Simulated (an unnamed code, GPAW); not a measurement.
# Accuracy in the optics of Cu3SeI (model structure), part 2 of 2

Settings are changed, step by step, from a base run on Cu3SeI (model structure). The structure is a model built here, which may or may not match a known phase. It was built so: All Ag replaced by Cu and S replaced by Se in the R3 structure of Ag3SI. The cell is first relaxed with the unnamed code.

GPAW 26.7.0; DFT, PBE, plane-wave PAW (GPAW data sets), scalar-relativistic, RPA, optical limit.

So far, electronic dielectric constant ε∞, mean over x, y and z (by symmetry where fewer were run): step 5 (dielectric function, RPA) 11.9.

## Step 8: Fewer bands

Against step 5, at the same geometry, the band count changes.

How many empty bands does the window need?

This step: DFT, PBE, plane-wave PAW (GPAW data sets), scalar-relativistic, RPA, optical limit (GPAW 26.7.0).

df.py reads:

```python
from gpaw.response.df import DielectricFunction

df = DielectricFunction('full.gpw', frequencies={'type': 'nonlinear', 'domega0': 0.03, 'omega2': 8},
                        ecut=30,
                        eta=0.2,
                        nbands=34,
                        txt='df.txt')
for direction in ['x']:
    df.get_dielectric_function(xc='RPA', direction=direction, filename=f'df_{direction}.csv')
```

On the command line:

```
$ OMP_NUM_THREADS=1 python df.py
```

Numbers of over 12 decimals in the logs are rounded to 6 here.

What it wrote:

```text
Using integrator: PointIntegrator
NonLinearFrequencyDescriptor(from 0.000 to 25.286 eV, 366 points)
Nonperiodic BCs:  [False False False]
Using integrator: PointIntegrator
NonLinearFrequencyDescriptor(from 0.000 to 25.286 eV, 366 points)
Nonperiodic BCs:  [False False False]

Calculating chi0 body with:
    Ground state adapter containing:
    Number of spins: 1
    Number of kpoints: 216
    Number of irreducible kpoints: 40
    Number of completely occupied states: 23
    Number of partially occupied states: 23

    Linear response parametrization:
    q_c: [0.0, 0.0, 0.0]
[...]
Calculating chi0 optical extensions with:
    Ground state adapter containing:
    Number of spins: 1
    Number of kpoints: 216
    Number of irreducible kpoints: 40
    Number of completely occupied states: 23
    Number of partially occupied states: 23

    Linear response parametrization:
    Number of frequency points: 366
    Planewave cutoff: 30.0
    Number of bands: 34
    Number of planewaves: 33
    Broadening (eta): 0.2
Integrating chi0 head and wings.

Symmetries of q_c:
    Direct symmetries (Uq -> q): 3
    Indirect symmetries (TUq -> q): 3
In total 6 allowed symmetries.

40 groups of equivalent kpoints. 81.481481% reduction.

Integral kind: spectral function wings
```

This step gave:

```
electronic dielectric constant ε∞ along x : 11.44
```

The runs together. Im ε against photon energy; read off at these points:

```csv
photon energy (eV),base run,fewer bands
0.00,0,0
0.50,0.516,0.514
1.00,1.62,1.62
1.50,4.90,4.88
2.00,5.67,5.66
2.50,7.65,7.63
3.00,10.8,10.8
3.14,11.0,11.0
3.50,10.4,10.3
4.00,10.4,10.3
4.50,8.97,8.90
5.00,7.60,7.57
5.50,7.47,7.44
6.00,6.58,6.54
6.50,5.93,5.89
7.00,4.92,4.89
7.50,4.08,4.03
8.00,4.00,4.01
8.50,3.41,-
9.00,3.24,-
9.50,2.81,-
10.00,2.48,-
10.50,2.06,-
11.00,1.82,-
11.50,1.54,-
12.00,1.43,-
12.50,1.35,-
13.00,1.15,-
13.50,1.05,-
14.00,0.971,-
14.50,0.882,-
15.00,0.795,-
15.50,0.744,-
16.00,0.690,-
16.50,0.664,-
17.00,0.629,-
17.50,0.545,-
18.00,0.510,-
18.50,0.492,-
19.00,0.483,-
19.50,0.467,-
20.00,0.446,-
20.50,0.418,-
21.00,0.396,-
21.50,0.375,-
```

ε∞ along x goes from 11.6 to 11.4.

## Step 9: Broadening, 0.3 eV

The broadening is typed; it stands in for lifetimes and for the finite mesh, and it sets peak heights.

df.py, as its differences from that of step 8:

```diff
@@ -4,4 +4,4 @@
                         ecut=30,
-                        eta=0.2,
-                        nbands=34,
+                        eta=0.3,
+                        nbands=56,
                         txt='df.txt')
```

On the command line:

```
$ OMP_NUM_THREADS=1 python df.py
```

What it wrote:

```text
Using integrator: PointIntegrator
NonLinearFrequencyDescriptor(from 0.000 to 39.395 eV, 433 points)
Nonperiodic BCs:  [False False False]
Using integrator: PointIntegrator
NonLinearFrequencyDescriptor(from 0.000 to 39.395 eV, 433 points)
Nonperiodic BCs:  [False False False]

Calculating chi0 body with:
    Ground state adapter containing:
    Number of spins: 1
    Number of kpoints: 216
    Number of irreducible kpoints: 40
    Number of completely occupied states: 23
    Number of partially occupied states: 23

    Linear response parametrization:
    q_c: [0.0, 0.0, 0.0]
[...]
Calculating chi0 optical extensions with:
    Ground state adapter containing:
    Number of spins: 1
    Number of kpoints: 216
    Number of irreducible kpoints: 40
    Number of completely occupied states: 23
    Number of partially occupied states: 23

    Linear response parametrization:
    Number of frequency points: 433
    Planewave cutoff: 30.0
    Number of bands: 56
    Number of planewaves: 33
    Broadening (eta): 0.3
Integrating chi0 head and wings.

Symmetries of q_c:
    Direct symmetries (Uq -> q): 3
    Indirect symmetries (TUq -> q): 3
In total 6 allowed symmetries.

40 groups of equivalent kpoints. 81.481481% reduction.

Integral kind: spectral function wings
```

This step gave:

```
electronic dielectric constant ε∞ along x : 11.53
```

The runs together. The Im ε by photon energy; read off at these points:

```csv
photon energy (eV),base run,"broadening, 0.3 eV"
0.00,0,0
0.50,0.516,0.673
1.00,1.62,1.89
1.50,4.90,4.61
2.00,5.67,5.79
2.50,7.65,7.64
3.00,10.8,10.1
3.14,11.0,10.3
3.22,11.0,10.3
3.50,10.4,10.1
4.00,10.4,9.85
4.50,8.97,8.71
5.00,7.60,7.57
5.50,7.47,7.20
6.00,6.58,6.52
6.50,5.93,5.84
7.00,4.92,4.87
7.50,4.08,4.15
8.00,4.00,3.95
8.50,3.41,3.45
9.00,3.24,3.19
9.50,2.81,2.80
10.00,2.48,2.46
10.50,2.06,2.09
11.00,1.82,1.83
11.50,1.54,1.58
12.00,1.43,1.45
12.50,1.35,1.35
13.00,1.15,1.18
13.50,1.05,1.07
14.00,0.971,0.983
14.50,0.882,0.891
15.00,0.795,0.810
15.50,0.744,0.754
16.00,0.690,0.703
16.50,0.664,0.672
17.00,0.629,0.631
17.50,0.545,0.559
18.00,0.510,0.522
18.50,0.492,0.501
19.00,0.483,0.487
19.50,0.467,0.470
20.00,0.446,0.448
20.50,0.418,0.423
21.00,0.396,0.401
21.50,0.375,0.380
```

ε∞ along x goes from 11.6 to 11.5.

## Step 10: Runs side by side

The runs compared:

```csv
no.,run,electronic dielectric constant ε∞ along x
1,"dielectric function, RPA",11.62
2,bootstrap kernel with scissors of 1.5 eV,9.143
3,ALDA kernel,11.75
4,fewer bands,11.44
5,"broadening, 0.3 eV",11.53
```

## Step 11: Outcome

```yaml
electronic_dielectric_constant_eps_infinity_mean_over_x_y_and_z_by_symmetry_where_fewer_were_run_rpa: 11.9
```

In words: ε∞ moves most in “bootstrap kernel with scissors of 1.5 eV, E ∥ x” (-21 %), “fewer bands, E ∥ x” (-1 %) and “ALDA kernel, E ∥ x” (+1 %). It changes by under 1 % in “broadening, 0.3 eV, E ∥ x”. On the mesh the gap is 0.64 eV and the least direct gap 0.84 eV, so on this mesh the band edges lie at different points. Across the runs of step 10 the electronic dielectric constant ε∞ along x runs from 9.14 (bootstrap kernel with scissors of 1.5 eV) to 11.8 (ALDA kernel). In the base spectrum excitons and phonon-assisted transitions are missing; PBE gaps are as a rule too small, which pulls the onset down and ε∞ up. Long-range and bootstrap kernels model the attraction of electron and hole only roughly. Spin-orbit coupling is left out although heavy atoms are present. The curves end at 22 eV, about where the summed bands run out. In this version of GPAW the matrix elements of the optical limit are incomplete, which can lower ε − 1 by up to a tenth where first-row anions or d states rule, and shift it by more in d metals. In the base run the sum runs over mesh points 0.23 Å⁻¹ apart with no interpolation, so peaks are partly noise of the mesh; over so small a direct gap single mesh points weigh heavily, so ε∞, n and their changes from run to run can be far off. Besides steps told in other documents, this task had 1 run with a known fault of program or setting; those not told in a step above aren't shown.

[Machine, clock and banner lines and Python warnings are left out of the logs.]

[Logs are printed without paths, hosts, clocks, repeated set-up lines and the standing remarks that a program may print on its own settings, such as how far it seeks lower states.]

[Hosts, paths, dates, database ids (printed as entryN), source tags and the programs' standing remarks are cut or masked in the printed files.]
